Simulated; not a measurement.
**Magnetic state of MnGaGe from several starts**

Does MnGaGe prefer parallel or opposed moments?

Method: PBEsol; plane-wave spin-polarised DFT, collinear, default PAW files, self-consistent single point.

Most raw output is cut from this account.

In doubt: warnings of the run leave room for a lower electronic state (steps 3, 4, 5, 6, 7), so energies may not be the lowest and differences between runs may mislead.

## (1) The starting structure

The structure is tetragonal, space group P4/nmm (No. 129). Conventional cell: a = 3.946 Å, b = 3.946 Å, c = 5.911 Å, α = 90.00°, β = 90.00°, γ = 90.00°. Mn has 4 Ge at 2.58 Å and 4 Ga at 2.64 Å and 4 Mn at 2.79 Å nearest. Nearest to Ga lie 5 Ge at 2.50 to 2.79 Å and 4 Mn at 2.64 Å. Ge has 5 Ga at 2.50 to 2.79 Å and 4 Mn at 2.58 Å nearest. Farther neighbours are not listed.

## (2) Start 1: ferro ++

A self-consistent run from these starting moments shows which magnetic state they lead to.

All moments start parallel, the simplest order.

input.yaml reads:

```yaml
crystal:
  lattice:
    - [3.945957, 0.0, 0.0]
    - [0.0, 3.945957, 0.0]
    - [0.0, 0.0, 5.910882]
  atoms:
    - { symbol: Mn, position: [0.0, 0.0, 0.0], spin: 3.5 }
    - { symbol: Mn, position: [0.5, 0.5, 0.0], spin: 3.5 }
    - { symbol: Ga, position: [0.0, 0.5, 0.703773] }
    - { symbol: Ga, position: [0.5, 0.0, 0.296227] }
    - { symbol: Ge, position: [0.0, 0.5, 0.280947] }
    - { symbol: Ge, position: [0.5, 0.0, 0.719053] }
magnetization:
  spin_polarized: true
kpoints:
  mp_grid: { grid: [10, 10, 6] }
hamiltonian:
  xc: pbesol
scf:
  occupations: { method: fermi_dirac, width: 0.1 }
checkpoint:
  write: ground.run
  compress: false
  write_wavefunctions: false
  write_every: 100000
```

On the command line:

```sh
$ dft run input.yaml --threads 8 --pin off --max-ram 15360MiB --backend cpu --events-out ev --progress --plain --runs-dir out
```

Wall time 14 s (8 threads of Arm Neoverse V1, shared host); peak memory 0.98 GiB; 1.8 min of CPU time.

Site moment by atom:

```csv
atom,site moment (μB)
Mn1,2.12
Mn2,2.12
Ga3,-0.03
Ga4,-0.03
Ge5,-0.06
Ge6,-0.06
```

The run ends ferromagnetic, with moments up to 2.12 μB.

## (3) Run 2 (antiferro +−)

Now an order with opposed moments, at the same cutoff and smearing.

Edit input.yaml of step 2 so:

```diff
@@ -7,3 +7,3 @@
     - { symbol: Mn, position: [0.0, 0.0, 0.0], spin: 3.5 }
-    - { symbol: Mn, position: [0.5, 0.5, 0.0], spin: 3.5 }
+    - { symbol: Mn, position: [0.5, 0.5, 0.0], spin: -3.5 }
     - { symbol: Ga, position: [0.0, 0.5, 0.703773] }
```

Wall time 24 s (8 threads); peak memory 0.95 GiB.

Site moment by atom:

```csv
atom,site moment (μB)
Mn1,2.49
Mn2,-2.49
Ga3,0.00
Ga4,0.00
Ge5,0.00
Ge6,0.00
```

The run ends antiferromagnetic, with moments up to 2.49 μB, 29.9 meV an atom above the first run in free energy.

## (4) Run 3 (antiferro q=(0,1/2,0) +−+−)

Wavevectors q are in fractions of the reciprocal vectors of the first cell as typed.

The cell is doubled to 12 atoms to hold this order.

input.yaml, the sections that differ from step 3:

```yaml
crystal:
  lattice:
    - [3.945957, 0.0, 0.0]
    - [0.0, 7.891914, 0.0]
    - [0.0, 0.0, 5.910882]
  atoms:
    - { symbol: Mn, position: [0.0, 0.0, 0.0], spin: 3.5 }
    - { symbol: Mn, position: [0.0, 0.5, 0.0], spin: -3.5 }
    - { symbol: Mn, position: [0.5, 0.25, 0.0], spin: 3.5 }
    - { symbol: Mn, position: [0.5, 0.75, 0.0], spin: -3.5 }
    - { symbol: Ga, position: [0.0, 0.25, 0.703773] }
    - { symbol: Ga, position: [0.0, 0.75, 0.703773] }
    - { symbol: Ga, position: [0.5, 0.0, 0.296227] }
    - { symbol: Ga, position: [0.5, 0.5, 0.296227] }
    - { symbol: Ge, position: [0.0, 0.25, 0.280947] }
    - { symbol: Ge, position: [0.0, 0.75, 0.280947] }
    - { symbol: Ge, position: [0.5, 0.0, 0.719053] }
    - { symbol: Ge, position: [0.5, 0.5, 0.719053] }
kpoints:
  mp_grid: { grid: [10, 5, 6] }
# magnetization, hamiltonian, scf, checkpoint: as in step 3
```

Wall time 51 s (8 threads); peak memory 2.8 GiB; 6.6 min of CPU time.

Site moment by atom:

```csv
atom,site moment (μB)
Mn1,2.27
Mn2,-2.27
Mn3,2.27
Mn4,-2.27
Ga5,-0.01
Ga6,0.01
Ga7,-0.01
Ga8,0.01
Ge9,-0.02
Ge10,0.02
Ge11,-0.02
Ge12,0.02
```

The run ends antiferromagnetic, with moments up to 2.27 μB, 18.3 meV an atom above the first run in free energy.

## (5) Run 4 (antiferro q=(0,1/2,1/2) +−+−)

The density is converged from the given moments; the state reached depends on that start.

This order needs a doubled cell of 12 atoms.

This run holds the same structure in another cell (c 5.911 → 7.107 Å, α 90.0 → 56.3°).

input.yaml reads:

```yaml
crystal:
  lattice:
    - [3.945957, 0.0, 0.0]
    - [0.0, 7.891914, 0.0]
    - [0.0, 3.945957, 5.910882]
  atoms:
    - { symbol: Mn, position: [0.0, 0.0, 0.0], spin: 3.5 }
    - { symbol: Mn, position: [0.0, 0.5, 0.0], spin: -3.5 }
    - { symbol: Mn, position: [0.5, 0.25, 0.0], spin: 3.5 }
    - { symbol: Mn, position: [0.5, 0.75, 0.0], spin: -3.5 }
    - { symbol: Ga, position: [0.0, 0.8981135, 0.703773] }
    - { symbol: Ga, position: [0.0, 0.3981135, 0.703773] }
    - { symbol: Ga, position: [0.5, 0.8518865, 0.296227] }
    - { symbol: Ga, position: [0.5, 0.3518865, 0.296227] }
    - { symbol: Ge, position: [0.0, 0.1095265, 0.280947] }
    - { symbol: Ge, position: [0.0, 0.6095265, 0.280947] }
    - { symbol: Ge, position: [0.5, 0.6404735, 0.719053] }
    - { symbol: Ge, position: [0.5, 0.1404735, 0.719053] }
magnetization:
  spin_polarized: true
kpoints:
  mp_grid: { grid: [9, 6, 6] }
hamiltonian:
  xc: pbesol
scf:
  occupations: { method: fermi_dirac, width: 0.1 }
checkpoint:
  write: ground.run
  compress: false
  write_wavefunctions: false
  write_every: 100000
```

Wall time 48 s (8 threads); peak memory 2.9 GiB; 6.2 min of CPU time.

The run ends antiferromagnetic, with moments up to 2.25 μB, 18.8 meV an atom above the first run in free energy.

## (6) Run 5 (antiferro q=(1/2,1/2,1/2) +−+−)

This order needs a doubled cell of 12 atoms.

This run holds the same structure in another cell (a 3.946 → 7.892 Å, b 7.892 → 5.580 Å, α 56.3 → 66.9°, β 90.0 → 56.3°, γ 90.0 → 45.0°).

input.yaml reads:

```yaml
crystal:
  lattice:
    - [7.891914, 0.0, 0.0]
    - [3.945957, 3.945957, 0.0]
    - [3.945957, 0.0, 5.910882]
  atoms:
    - { symbol: Mn, position: [0.0, 0.0, 0.0], spin: 3.5 }
    - { symbol: Mn, position: [0.5, 0.0, 0.0], spin: -3.5 }
    - { symbol: Mn, position: [0.0, 0.5, 0.0], spin: 3.5 }
    - { symbol: Mn, position: [0.5, 0.5, 0.0], spin: -3.5 }
    - { symbol: Ga, position: [0.3981135, 0.5, 0.703773] }
    - { symbol: Ga, position: [0.8981135, 0.5, 0.703773] }
    - { symbol: Ga, position: [0.1018865, 0.0, 0.296227] }
    - { symbol: Ga, position: [0.6018865, 0.0, 0.296227] }
    - { symbol: Ge, position: [0.6095265, 0.5, 0.280947] }
    - { symbol: Ge, position: [0.1095265, 0.5, 0.280947] }
    - { symbol: Ge, position: [0.8904735, 0.0, 0.719053] }
    - { symbol: Ge, position: [0.3904735, 0.0, 0.719053] }
magnetization:
  spin_polarized: true
kpoints:
  mp_grid: { grid: [9, 9, 9] }
hamiltonian:
  xc: pbesol
scf:
  occupations: { method: fermi_dirac, width: 0.1 }
checkpoint:
  write: ground.run
  compress: false
  write_wavefunctions: false
  write_every: 100000
```

Run time: 63 s. Hardware: 8 threads; peak memory 3.3 GiB.

The run ends antiferromagnetic, with moments up to 2.10 μB, 35.9 meV an atom above the first run in free energy.

## (7) Start 6: antiferro q=(1/2,1/2,0) +−+−

This order needs a doubled cell of 12 atoms.

This run holds the same structure in another cell (c 7.107 → 5.911 Å, α 66.9 → 90.0°, β 56.3 → 90.0°).

input.yaml, the sections that differ from step 6:

```yaml
crystal:
  lattice:
    - [7.891914, 0.0, 0.0]
    - [3.945957, 3.945957, 0.0]
    - [0.0, 0.0, 5.910882]
  atoms:
    - { symbol: Mn, position: [0.0, 0.0, 0.0], spin: 3.5 }
    - { symbol: Mn, position: [0.5, 0.0, 0.0], spin: -3.5 }
    - { symbol: Mn, position: [0.0, 0.5, 0.0], spin: 3.5 }
    - { symbol: Mn, position: [0.5, 0.5, 0.0], spin: -3.5 }
    - { symbol: Ga, position: [0.75, 0.5, 0.703773] }
    - { symbol: Ga, position: [0.25, 0.5, 0.703773] }
    - { symbol: Ga, position: [0.25, 0.0, 0.296227] }
    - { symbol: Ga, position: [0.75, 0.0, 0.296227] }
    - { symbol: Ge, position: [0.75, 0.5, 0.280947] }
    - { symbol: Ge, position: [0.25, 0.5, 0.280947] }
    - { symbol: Ge, position: [0.25, 0.0, 0.719053] }
    - { symbol: Ge, position: [0.75, 0.0, 0.719053] }
kpoints:
  mp_grid: { grid: [5, 10, 6] }
# magnetization, hamiltonian, scf, checkpoint: as in step 6
```

Run time: 37 s. Hardware: 8 threads; peak memory 2.4 GiB.

The run ends antiferromagnetic, with moments up to 2.08 μB, 38.0 meV an atom above the first run in free energy.

## (8) Ranking

Lowest of the starts tried; no proof of the ground state. Ranking, by row:

```csv
typed order,final state,order kept,energy over the lowest (meV an atom),energy (meV a magnetic atom),largest moment (μB),net moment (μB a cell),atoms
ferro ++,ferromagnetic,yes,0,0,2.117,4.123,6
"antiferro q=(0,1/2,0) +-+-",antiferromagnetic,yes,18.31,54.92,2.266,0,12
"antiferro q=(0,1/2,1/2) +-+-",antiferromagnetic,yes,18.79,56.37,2.245,0,12
antiferro +-,antiferromagnetic,yes,29.91,89.73,2.494,0,6
"antiferro q=(1/2,1/2,1/2) +-+-",antiferromagnetic,yes,35.85,107.6,2.098,0,12
"antiferro q=(1/2,1/2,0) +-+-",antiferromagnetic,yes,38.04,114.1,2.081,0,12
```

## (9) Do the couplings give these energies?

Couplings from a run on the lowest state (constrained moments), the nearest shells, then any above a tenth of the largest J:

```csv
pair,distance (Å),mean J (meV),range within the shell (meV)
Mn–Mn,2.79,0.684,0
Mn–Mn,3.95,5.61,0
Mn–Mn,5.58,-3.09,0
Mn–Mn,5.91,0.735,0
Mn–Mn,6.24,0.476,0
Mn–Mn,6.54,-0.0960,0
Mn–Mn,7.11,1.27,0
Mn–Mn,7.89,-0.274,0
```

With E = −Σ J e·e over ordered pairs, summed pair by pair out to 11.67 Å, the orders cost (meV a magnetic atom):

```csv
typed order,self-consistent,from the couplings
ferro ++,0.0,0.0
"antiferro q=(0,1/2,0) +-+-",54.9,15.0
"antiferro q=(0,1/2,1/2) +-+-",56.4,17.4
antiferro +-,89.7,7.5
"antiferro q=(1/2,1/2,1/2) +-+-",107.6,59.8
"antiferro q=(1/2,1/2,0) +-+-",114.1,71.0
```

## (10) Summary of results

* lowest state found: ferromagnetic (typed ferro ++)
* largest site moment in that state: 2.12 μB
* net moment a cell in that state: 4.12 μB
* next state: antiferromagnetic, 54.9 meV a magnetic atom higher

In words: Of the runs that finished, the ferromagnetic state from the start «ferro ++» lies lowest, with moments up to 2.12 μB, 55 meV a magnetic atom below the next, an antiferromagnetic state. The couplings rank the orders otherwise than the self-consistent runs; why was not tested.

To bear in mind: The k meshes of the cells are not all equivalent, which blurs small differences. Only free energies at a smearing of 0.1 eV are compared; with states at the Fermi level the differences shift at zero width. Only 6 distinct end states were reached, which is no proof of the ground state: further patterns and wavevectors are not in the ranking. The cell is a computed entry of a database, at its computed volume; whether it is the phase that this substance takes at low temperature was not checked, so the results belong to this structure alone.

[Logs and program files are shortened in this print: banners, set-up blocks, solver, clock and traceback lines can be left out without a mark of their own.]

[Logs are printed without paths, hosts, clocks, repeated set-up lines and the standing remarks that a program may print on its own settings, such as how far it seeks lower states.]

[Hosts, paths, dates, database ids (printed as entryN), source tags and the programs' standing remarks are cut or masked in the printed files.]

[Where a cell is said to come from a database of computed structures, the database is the Materials Project.]
